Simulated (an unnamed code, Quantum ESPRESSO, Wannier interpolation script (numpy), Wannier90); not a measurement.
# TiCo: intrinsic Hall effects, part 3 of 3

Wanted: a Wannier model of TiCo with spin–orbit coupling, checked against the run, and its Hall response.

unnamed code; PBE, plane waves, spinors with spin–orbit coupling; Wannier interpolation.

So far. Step 4 (Sums over the zone): On the meshes from coarse to fine the spin Hall component z:xy at 100 K reads 46, 60 and 33 (hbar/e) S/cm. The last step changes it by about 83 %, so the sum is not converged. Step 5 (A second gauge): On the same mesh the Hall value goes from 23.0 to 46.6 S/cm, a change of 103 %, on a mesh that isn't converged, so noise and choice aren't told apart. The Nernst value goes from 0.18 to -1.2 A/(m K).

### 6. A changed input

Level of this step: Wannier interpolation of PBE plane-wave DFT on spinors with spin-orbit coupling, norm-conserving fully relativistic potentials; rigid bands, intrinsic parts; majority spin along the axis (Wannier interpolation script (numpy)).

One choice of the model is changed to see whether the results hang on it: neither subspace iterations nor spread descent (projections alone).

berry.in reads:

```
seed = w
model = projections
fermi_energy = 16.93799
temperature = 100
threads = 2
electrons = 13
moments = 0.000 -0.000 -0.038  -0.000 -0.000 0.926
meshes = 20 20 20  40 40 40
reduce_mesh = true
outer_window = 9.0 60.10
frozen_window = 9.0 19.94
start = atomic
broadening = 0.1
spread_steps = 0
subspace_iterations = 0
bands_file = bands.tsv
path = 0 0 0  0 0.5 0  0.5 0.5 0  0 0 0  0.5 0.5 0.5  0 0.5 0
check_window = 1.5
```

Command:

```
$ python berry.py berry.in
```

The program printed:

```text
Wannier interpolation of Berry-phase quantities

 bands 86, functions 36, k-points 125 (5 5 5), neighbours 6
 states in the outer window: 62 to 68; frozen: 20 to 22
 subspace: Omega_I = 28.0000 A^2 [...]; least singular value of the projections 5.29e-02; [...]; share on the trial orbitals 0.9990
 total spread 50.7971 A^2
   n      centre (A)                     spread (A^2)
   1    0.0000    0.0000    0.0000     3.0723
   2    0.0000    0.0000    0.0000     3.0734
   3    0.0000    0.0000    0.0000     2.6873
   4    0.0000    0.0000    0.0000     2.6917
   5    0.0000    0.0000    0.0000     2.6873
   6    0.0000    0.0000    0.0000     2.6917
[...]
sums are averaged over 16 operations of the point group (8 with time reversal)
 Fermi level of the model for 13 electrons at 100 K: 16.9227 eV (-15 meV from the typed one)

 bands on the path within 1.5 eV of the Fermi level: miss against the run's own, r.m.s. 76.0 meV, largest 584 meV (1080 levels)
 model ready after 4 s

 anomalous Hall conductivity at the Fermi level (S/cm)
   mesh            T = 0: yz          zx          xy    |  T: yz          zx          xy       seconds   points summed
   20   20   20          0.0         0.0        62.2  |         0.0         0.0        54.2      10.0      8000
   40   40   40          0.0         0.0        38.5  |         0.0         0.0        74.3      11.8      9375
 mesh 20 20 20: spin Hall z:xy x:yz y:zx      53.7     104.4     191.4; orbital    4041.2    4196.1    4210.8; Nernst   0.000   0.000  -0.788
 mesh 40 40 40: spin Hall z:xy x:yz y:zx      23.6      95.7     103.8; orbital    4096.2    4133.4    4166.6; Nernst   0.000   0.000  -0.728
 largest part removed by the averaging on the shifted mesh 20 20 20 (noise of model and mesh): ahc 2, shc 79, ohc 119

 at the Fermi level, T = 100 K: states below 13.004, density of states 1.689 /eV a cell
 anomalous Nernst conductivity yz zx xy (A/(m K)):     0.000     0.000    -0.728
 plasma energies xx yy zz (eV):    5.205    5.205    5.168
 spin moment of the model (muB):    0.000    0.000    0.894
 orbital moment about the atoms (muB):   0.0000   0.0000   0.0431
 spin Hall conductivity ((hbar/e) S/cm); rows current, columns field
   x         0.0        0.0        0.0
             0.0        0.0       95.7
             0.0     -103.8        0.0
   y         0.0        0.0      -95.7
             0.0        0.0        0.0
           103.8        0.0        0.0
   z         0.0       23.6        0.0
           -23.6        0.0        0.0
             0.0        0.0        0.0
 orbital (atom-centred) Hall conductivity ((hbar/e) S/cm); rows current, columns field
   x         0.0        0.0        0.0
             0.0        0.0     4133.4
             0.0    -4166.6        0.0
   y         0.0        0.0    -4133.4
             0.0        0.0        0.0
          4166.6        0.0        0.0
   z         0.0     4096.2        0.0
         -4096.2        0.0        0.0
             0.0        0.0        0.0
[...]
done after 26 s
```

The job ended after 26 s (2 threads of Arm Neoverse V2, shared host; peak memory 0.56 GiB).

This step gave:

* gauge-invariant spread: 28 Å²
* miss along the path near the Fermi energy, r.m.s.: 0.07604 eV
* miss along the path near the Fermi energy, largest: 0.5842 eV
* total spread: 50.80 Å²

The miss along the path goes from 38 to 76 meV r.m.s. That is beyond the limits, so its sums don't count.

### 7. A changed input

The frozen window is ended under the Fermi energy on purpose, to show what it protects.

berry.in: that of step 6 with these lines changed.

```diff
@@ -10,7 +10,7 @@
 outer_window = 9.0 60.10
-frozen_window = 9.0 19.94
+subspace_iterations = 15
+spread_steps = 150
 start = atomic
 broadening = 0.1
-spread_steps = 0
-subspace_iterations = 0
+frozen_window = 9.0 16.44
 bands_file = bands.tsv
```

Command:

```
$ python berry.py berry.in
```

The program printed:

```text
Wannier interpolation of Berry-phase quantities

 bands 86, functions 36, k-points 125 (5 5 5), neighbours 6
 states in the outer window: 62 to 68; frozen: 12 to 14
 subspace: Omega_I = 23.9330 A^2 after 15 iterations; least singular value of the projections 5.22e-02; spread descent 48 steps; share on the trial orbitals 0.9867
 total spread 38.8303 A^2
   n      centre (A)                     spread (A^2)
   1    0.0000    0.0000    0.0000     1.5013
   2    0.0000    0.0000    0.0000     1.4992
   3    0.0000    0.0000    0.0000     1.8823
   4    0.0000    0.0000    0.0000     1.8940
   5    0.0000    0.0000    0.0000     1.8823
   6    0.0000    0.0000    0.0000     1.8940
[...]
sums are averaged over 16 operations of the point group (8 with time reversal)
 Fermi level of the model for 13 electrons at 100 K: 17.1161 eV (+178 meV from the typed one)

 bands on the path within 1.5 eV of the Fermi level: miss against the run's own, r.m.s. 143.4 meV, largest 417 meV (1000 levels)
 model ready after 13 s

 anomalous Hall conductivity at the Fermi level (S/cm)
   mesh            T = 0: yz          zx          xy    |  T: yz          zx          xy       seconds   points summed
   20   20   20          0.0         0.0      -949.5  |         0.0         0.0       -42.1      10.0      8000
   40   40   40          0.0         0.0        86.6  |         0.0         0.0        96.9      11.8      9375
 mesh 20 20 20: spin Hall z:xy x:yz y:zx      16.8      47.7     -23.3; orbital    4158.2    4170.5    4037.4; Nernst   0.000   0.000  -0.406
 mesh 40 40 40: spin Hall z:xy x:yz y:zx      10.4      17.0      17.4; orbital    4165.1    4186.9    4198.3; Nernst   0.000   0.000   0.007
 largest part removed by the averaging on the shifted mesh 20 20 20 (noise of model and mesh): ahc 823, shc 27, ohc 142

 at the Fermi level, T = 100 K: states below 13.006, density of states 1.208 /eV a cell
 anomalous Nernst conductivity yz zx xy (A/(m K)):     0.000     0.000     0.007
 plasma energies xx yy zz (eV):    4.837    4.837    4.875
 spin moment of the model (muB):    0.000    0.000    0.846
 orbital moment about the atoms (muB):   0.0000   0.0000   0.0414
 spin Hall conductivity ((hbar/e) S/cm); rows current, columns field
   x         0.0        0.0        0.0
             0.0        0.0       17.0
             0.0      -17.4        0.0
   y         0.0        0.0      -17.0
             0.0        0.0        0.0
            17.4        0.0        0.0
   z         0.0       10.4        0.0
           -10.4        0.0        0.0
             0.0        0.0        0.0
 orbital (atom-centred) Hall conductivity ((hbar/e) S/cm); rows current, columns field
   x         0.0        0.0        0.0
             0.0        0.0     4186.9
             0.0    -4198.3        0.0
   y         0.0        0.0    -4186.9
             0.0        0.0        0.0
          4198.3        0.0        0.0
   z         0.0     4165.1        0.0
         -4165.1        0.0        0.0
             0.0        0.0        0.0
[...]
done after 35 s
```

Elapsed: 36 s, on 2 threads; peak memory 0.57 GiB; 59 s of CPU time.

Numbers from this step:

| Property | Result |
| --- | --- |
| gauge-invariant spread | 23.93 Å² |
| miss along the path near the Fermi energy, r.m.s. | 0.1434 eV |
| miss along the path near the Fermi energy, largest | 0.4170 eV |
| total spread | 38.83 Å² |

The miss along the path goes from 38 to 143 meV r.m.s. This model isn't held to the run's states at the Fermi energy, so its sums don't count.

### 8. Outcome

- state: ferromagnetic
- anomalous Hall conductivity at 100 K (yz, zx, xy): 0, 0, 80 S/cm
- anomalous Nernst conductivity at 100 K: 0, 0, -0.03 A/(m K), in doubt
- spin Hall conductivity z:xy (spin:current,field) at 100 K: 33 (hbar/e) S/cm
- Wannier functions: 36, miss along the path 38 meV r.m.s. near the Fermi energy

At 100 K the intrinsic Hall conductivity along the spin axis is 80 S/cm (in doubt, see below). The spin Hall conductivity z:xy is 33 (hbar/e) S/cm (in doubt, see below). In doubt: the Hall value (not converged in the mesh), the Nernst value (not converged in the mesh) and the spin Hall value (not converged in the mesh; on the coarsest mesh the averaging over the point group removed a part that isn't small against it). A shift of the Fermi energy by ±0.1 eV moves the largest component between -32.8 and 203 S/cm, so doping, disorder or another functional can change it much. The curvature on the map reaches about 5.5 Å². The search found 1 touching points with a Chern number within 0.2 eV of the Fermi energy; their charges sum to -2, so the list is not whole. The program's own scan, at 0 K and at its own Fermi energy (+6 meV from the script's), gives (-6, 4, 78) S/cm (its stated error, up to 4.7, counts the sum alone), 17 S/cm from the script's 0 K value on the finest mesh. The script's fixed mesh converges poorly at 0 K, and the two use different Wannier functions. In the results only the spin Hall component with the spin along the moments is given; where spin–orbit splittings are small, it also hangs on the damping of close pairs (0.02 eV here). Only the intrinsic part is computed; wherever there are carriers, scattering adds side-jump and skew parts of either sign. The typed magnetic state was kept; it was not shown to be the lowest, and a real sample may order otherwise. The cell comes from a database of computed structures and need not be a phase that has been made.

[Logs and program files are shortened in this print: banners, set-up blocks, solver, clock and traceback lines can be left out without a mark of their own.]

[Logs are printed without paths, hosts, clocks, repeated set-up lines and the standing remarks that a program may print on its own settings, such as how far it seeks lower states.]

[Hosts, paths, dates, database ids (printed as entryN), source tags and the programs' standing remarks are cut or masked in the printed files.]

[Where a cell is said to come from a database of computed structures, the database is the Materials Project.]

[Lattice constants of own cells that a recipe calls measured were typed without a cited source.]

[This study's Quantum ESPRESSO runs used version 7.5.]
